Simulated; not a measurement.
**Charge state 0 of Ga_i (6-fold void) in Ga2O3 (R-3c)**

One charge state (0) of a self-interstitial in Ga2O3 (R-3c), run in a cell of 80 host atoms with 1 Ga put in.

Calculated with an electronic-structure code; plane-wave PAW DFT, PBEsol and r2SCAN; relaxation and single points of a defect supercell.

This is a report of a sequence of runs, with most program output left out.

### 1. Starting point

The cell holds 81 atoms: 33 Ga and 48 O. Cell: a = 10.665 Å, b = 10.665 Å, c = 10.665 Å, α = 55.9°, β = 55.9°, γ = 55.9°. It derives from Ga2O3 (space group R-3c). Nearest the centre at fractional (0.011, 0.009, 0.480): Ga81 at 0.00 Å, Ga61 at 1.95 Å, Ga13 at 1.95 Å, O49 at 1.95 Å, O6 at 1.95 Å, O55 at 2.08 Å, O28 at 2.08 Å, O80 at 2.21 Å.

Screening for the image-charge correction: ε∞ = (4.48, 4.48, 4.34), ε0 = (13.08, 13.08, 18.82), from a response run on this crystal (DFPT, PBEsol) at that run's own cell.

The cell's shortest repeat is 10.0 Å.

The total moment is held at 1 μB.

### 2. Relaxation, PBEsol

Each atom starts 0.05 Å or so off its site in a random direction. Forces are taken at one point at (¼, ¼, ¼). The electron count is odd, so at least one spin is unpaired; this run locks the moment at 1 μB.

Contents of q0_M1.relax/input.yaml:

```yaml
crystal:
  lattice:
    - [2.50051634, 1.4436738, 4.48291352]
    - [-2.50051634, 1.4436738, 4.48291352]
    - [0.0, -2.88734754, 4.48291354]
  atoms:
    - { symbol: Ga, position: [0.85572467, 0.85572467, 0.85572467] }
    - { symbol: Ga, position: [0.64427533, 0.64427533, 0.64427533] }
    - { symbol: Ga, position: [0.14427533, 0.14427533, 0.14427533] }
    - { symbol: Ga, position: [0.35572467, 0.35572467, 0.35572467] }
    - { symbol: O, position: [0.75, 0.4472156, 0.0527844] }
    - { symbol: O, position: [0.4472156, 0.0527844, 0.75] }
    - { symbol: O, position: [0.0527844, 0.75, 0.4472156] }
    - { symbol: O, position: [0.25, 0.5527844, 0.9472156] }
    - { symbol: O, position: [0.9472156, 0.25, 0.5527844] }
    - { symbol: O, position: [0.5527844, 0.9472156, 0.25] }
  supercell: [2, 2, 2]
  defects:
    - { interstitial: { symbol: Ga, position: [0.011448, 0.008816, 0.479736] } }
basis:
  ecutwfc: 420
  xc_grid: 2
hamiltonian:
  xc: pbesol
  pseudopotentials: { kind: paw, paw: { folder: soft_1 }, xc_functional: pbe }
kpoints:
  mp_grid: { grid: [1, 1, 1], shift: [0.25, 0.25, 0.25] }
magnetization:
  spin_polarized: true
  initial_magnetization: 1
  spin_locking: { lock_magnetization: hard }
scf:
  occupations: { method: fixed }
  max_iter: 80
output:
  forces: true
  charged_corrections:
    epsilon: [4.48, 4.48, 4.34]
    static_epsilon: [13.08, 13.08, 18.82]
relax:
  f_tol: 0.02
  max_steps: 80
  random_displacement: { amplitude: 0.05, seed: 8526 }
checkpoint:
  write: "../q0_M1.relax.run"
  compress: false
  write_wavefunctions: true
  write_every: 100000
```

Launch:

```sh
$ dft run input.yaml --threads 4 --pin off --max-ram 15073MiB --backend cpu --events-out ev --progress --plain --runs-dir out
```

The job ended after 7.1 min (4 threads of Arm Neoverse V1, shared host; peak memory 4 GiB).

The steps of the relaxation:

```tsv
step	energy less that of the first step (eV)	largest force component (eV/Å)
1	0.0000	10.8277
2	-4.2092	4.2289
3	-6.0545	0.6402
4	-6.1339	1.5967
5	-6.3654	0.4616
6	-6.4237	0.6207
7	-6.4574	0.1867
8	-6.4606	0.0591
9	-6.4628	0.0448
10	-6.4630	0.0083
```

The atoms that moved most (Å, from the sites as typed, ahead of the random displacement, the mean shift of all atoms taken out):

```tsv
atom	dx	dy	dz	length
Ga61	0.000	0.001	-0.511	0.511
Ga13	0.000	0.002	0.361	0.361
Ga81	-0.013	-0.172	-0.211	0.273
Ga62	0.000	0.003	-0.254	0.254
O49	-0.120	0.172	0.065	0.220
O28	0.208	0.021	0.065	0.219
O80	-0.087	-0.187	0.065	0.216
Ga14	0.000	0.002	0.200	0.200
```

The largest force component ends at 0.0083 eV/Å, within the tolerance of 0.02 eV/Å. The energy fell by 6.46 eV, counted from the randomly displaced start.

Neighbours of Ga81 at the end:

```tsv
atom	distance (Å)
O6	2.035
O55	2.036
O37	2.036
O49	2.128
O28	2.129
O80	2.130
Ga61	2.240
Ga13	2.512
```

### 3. Single point

The relaxed structure is kept and the sampling changed to a 2×2×2 shifted mesh. This run also reports how far each state near the gap is spread, and the spin density at the nuclei.

The sampling is now a 2×2×2 shifted mesh.

Contents of q0_M1.point/input.yaml:

```yaml
crystal:
  checkpoint: "../q0_M1.relax.run"
  host: checkpoint
basis:
  ecutwfc: 420
  xc_grid: 2
hamiltonian:
  xc: pbesol
  pseudopotentials: { kind: paw, paw: { folder: soft_1 }, xc_functional: pbe }
kpoints:
  mp_grid: { grid: [2, 2, 2], shift: [0.5, 0.5, 0.5] }
magnetization:
  spin_polarized: true
  initial_magnetization: 1
  spin_locking: { lock_magnetization: hard }
scf:
  occupations: { method: fermi_dirac, width: 0.01 }
  max_iter: 80
output:
  forces: true
  eigenvalues: true
  charged_corrections:
    epsilon: [4.48, 4.48, 4.34]
    static_epsilon: [13.08, 13.08, 18.82]
    defect_position: [0.011448, 0.008816, 0.479736]
  eigenstates: { localisation: true }
  populations: true
  efg: {}
checkpoint:
  read: "../q0_M1.relax.run"
  write: "../q0_M1.point.run"
  compress: false
  write_wavefunctions: false
  write_every: 100000
```

It took 5.6 min on 4 threads; peak memory 6.5 GiB; 21 min of CPU time.

Under PBEsol at a 2×2×2 shifted mesh the largest force component on this structure is 0.69 eV/Å, so it isn't at rest in these settings.

States next to the filling edge at the first k-point, on the run's own zero (eigenstates.tsv). The participation number counts the atoms that a state is spread over, of 81; bands count from 0.

```tsv
spin	band	energy (eV)	occupation	participation	largest share on	share
down	352	9.080	1.00	34.4	O49	0.06
down	353	9.081	1.00	41.8	O28	0.05
down	354	9.083	1.00	39.6	O76	0.05
down	355	9.180	1.00	16.0	O18	0.10
down	356	9.189	1.00	18.9	O19	0.09
down	357	12.161	1.00	54.3	Ga61	0.06
down	358	13.275	0.00	14.0	Ga61	0.17
down	359	14.241	0.00	75.0	Ga14	0.02
down	360	15.202	0.00	33.5	Ga62	0.12
down	361	15.286	0.00	65.2	Ga21	0.03
down	362	15.319	0.00	56.6	Ga41	0.04
up	353	9.063	1.00	43.4	O28	0.04
up	354	9.066	1.00	38.8	O76	0.05
up	355	9.139	1.00	16.6	O18	0.11
up	356	9.149	1.00	20.5	O19	0.09
up	357	12.095	1.00	44.6	Ga61	0.07
up	358	13.127	1.00	15.7	Ga61	0.16
up	359	14.211	0.00	75.7	Ga14	0.02
up	360	15.176	0.00	33.3	Ga62	0.11
up	361	15.265	0.00	65.2	Ga21	0.03
up	362	15.298	0.00	56.6	Ga41	0.04
up	363	15.344	0.00	55.3	Ga14	0.06
```

Löwdin populations of the atoms near the centre, and their excess over far atoms of the same element, which can also hold differences between inequivalent host sites (the log counts sites from 0):

```tsv
atom	distance from the centre (Å)	electrons	excess
Ga81	0.27	12.221	0.232
O6	1.79	6.643	-0.003
O55	1.92	6.643	-0.003
O37	2.04	6.643	-0.003
O49	2.09	6.652	0.006
O28	2.23	6.652	0.006
Ga13	2.31	12.006	0.018
O80	2.35	6.652	0.006
```

The largest moments in the atoms' spheres: O80 0.05, O28 0.05, O49 0.05, Ga61 0.03, Ga81 0.02, O27 0.01 μB.

Contact couplings A = (2/3) μ0 ge μB gN μN ρs / (2S h), for each element's most abundant magnetic isotope:

```tsv
atom	isotope	distance from the centre (Å)	contact spin density (e/Å³)	A (MHz)
Ga61	69Ga	2.46	6.17	983.4
Ga81	69Ga	0.27	2.55	407.2
Ga64	69Ga	5.69	1.79	286.0
Ga14	69Ga	4.99	1.73	276.2
Ga11	69Ga	6.17	1.67	266.9
Ga62	69Ga	5.04	1.47	233.9
Ga52	69Ga	5.17	1.40	223.1
Ga2	69Ga	5.01	1.40	223.0
Ga32	69Ga	5.15	1.40	223.0
Ga63	69Ga	6.23	1.29	206.4
```

### 4. Single point on the relaxed structure, r2SCAN

r2SCAN on the same structure is run to see how far the result rests on the functional, though not on the errors that semilocal functionals share; the sampling changes too, to one point at (¼, ¼, ¼), so differences hold both changes.

The sampling is now one point at (¼, ¼, ¼).

Contents of q0_M1.r2scan/input.yaml:

```yaml
crystal:
  checkpoint: "../q0_M1.relax.run"
  host: checkpoint
basis:
  ecutwfc: 500
  xc_grid: 2
hamiltonian:
  xc: r2scan
  pseudopotentials: { kind: paw, paw: { folder: soft_1 } }
kpoints:
  mp_grid: { grid: [1, 1, 1], shift: [0.25, 0.25, 0.25] }
magnetization:
  spin_polarized: true
  initial_magnetization: 1
  spin_locking: { lock_magnetization: hard }
scf:
  occupations: { method: fermi_dirac, width: 0.01 }
  max_iter: 80
output:
  forces: true
  eigenvalues: true
  charged_corrections:
    epsilon: [4.48, 4.48, 4.34]
    static_epsilon: [13.08, 13.08, 18.82]
    defect_position: [0.011448, 0.008816, 0.479736]
checkpoint:
  write: "../q0_M1.r2scan.run"
  compress: false
  write_wavefunctions: false
  write_every: 100000
```

The job ended after 2.6 min (4 threads; peak memory 4.6 GiB).

Under r2SCAN at one point at (¼, ¼, ¼) the largest force component on this structure is 0.26 eV/Å, so it isn't at rest in these settings. Filled and empty levels lie 0.36 eV apart, against 0.25 eV under PBEsol at the same k-points.

The largest moments in the atoms' spheres: O80 0.09, O28 0.09, O49 0.09, Ga61 0.05, Ga81 0.04, O27 0.01 μB.

From the caveats of place-levels on the PBEsol run of this state at a 2×2×2 shifted mesh, each cut to its opening words:

- charge 0 (1 μB): a band-filling correction moves a carrier to the host's band edge, which changes its energy by -1.696 eV
- charge 0 (1 μB): its displacements don't fall off away from the defect: farther atoms stand 0.027 Å off the host's places
- charge 0 (1 μB): its moments are held at its close (magnetization.spin_locking), by a field of 0.161 eV a Bohr magneton, and its energy and levels are of the state that this [...]

### 5. What came out

```json
{
 "charge": "0",
 "total moment": "1.00 μB, locked in the input",
 "energy gained in the first finished relaxation of this state as set up": "6.46 eV, from the start as set up",
 "largest displacement from the places given at the start (PBEsol)": "0.51 Å",
 "neighbours of Ga81 (PBEsol)": "O 2.04, O 2.04, O 2.04, O 2.13, O 2.13, O 2.13 Å",
 "states at the filling edge": "highest filled above lowest empty"
}
```

In words: At charge 0 the cell relaxes by 6.46 eV from its start (a figure that depends in part on that start) in its first finished relaxation; after the last one (PBEsol) atoms stand up to 0.51 Å from the places given at the start. place-levels (PBEsol) holds charge 0 at 1 μB, and puts (+1/0) at 3.55 eV (with band filling) above the valence top, with a gap of 2.70 eV. The energy fell by 6.463 eV from the randomly displaced start; against the sites as typed, Ga61 ends farthest off, by 0.51 Å, once the mean shift is taken out. Under PBEsol at a 2×2×2 shifted mesh the largest force component on this structure is 0.69 eV/Å, so it isn't at rest in these settings. Under PBEsol at a 2×2×2 shifted mesh, the highest filled level lies above the lowest empty one, over k-points or spin channels, under a smearing of 0.01 eV. Under PBEsol at a 2×2×2 shifted mesh, the place-levels run that reads this state adds a band-filling term of -1.70 eV, which it does where it finds carriers beyond a band edge of the host. Under PBEsol the spin or a carrier reads as spread out; as far as it is, those hyperfine couplings shrink as the cell grows and aren't those of a centre alone. Under r2SCAN at one point at (¼, ¼, ¼), the place-levels run that reads this state adds a band-filling term of -0.55 eV, which it does where it finds carriers beyond a band edge of the host. Keep in mind: PBEsol makes the gap too small and tends to spread out bound carriers; force components of up to 0.69 eV/Å remain in a run at the final settings.

[Logs are printed without paths, hosts, clocks, repeated set-up lines and the standing remarks that a program may print on its own settings, such as how far it seeks lower states.]

[Hosts, paths, dates, database ids (printed as entryN), source tags and the programs' standing remarks are cut or masked in the printed files.]

[A defect's name tells the site on which it was built; relaxed atoms can leave that site.]

[For some hosts the program warned that the k-mesh of the response run may be too coarse for force constants and the static dielectric constant; such warnings are not shown here.]
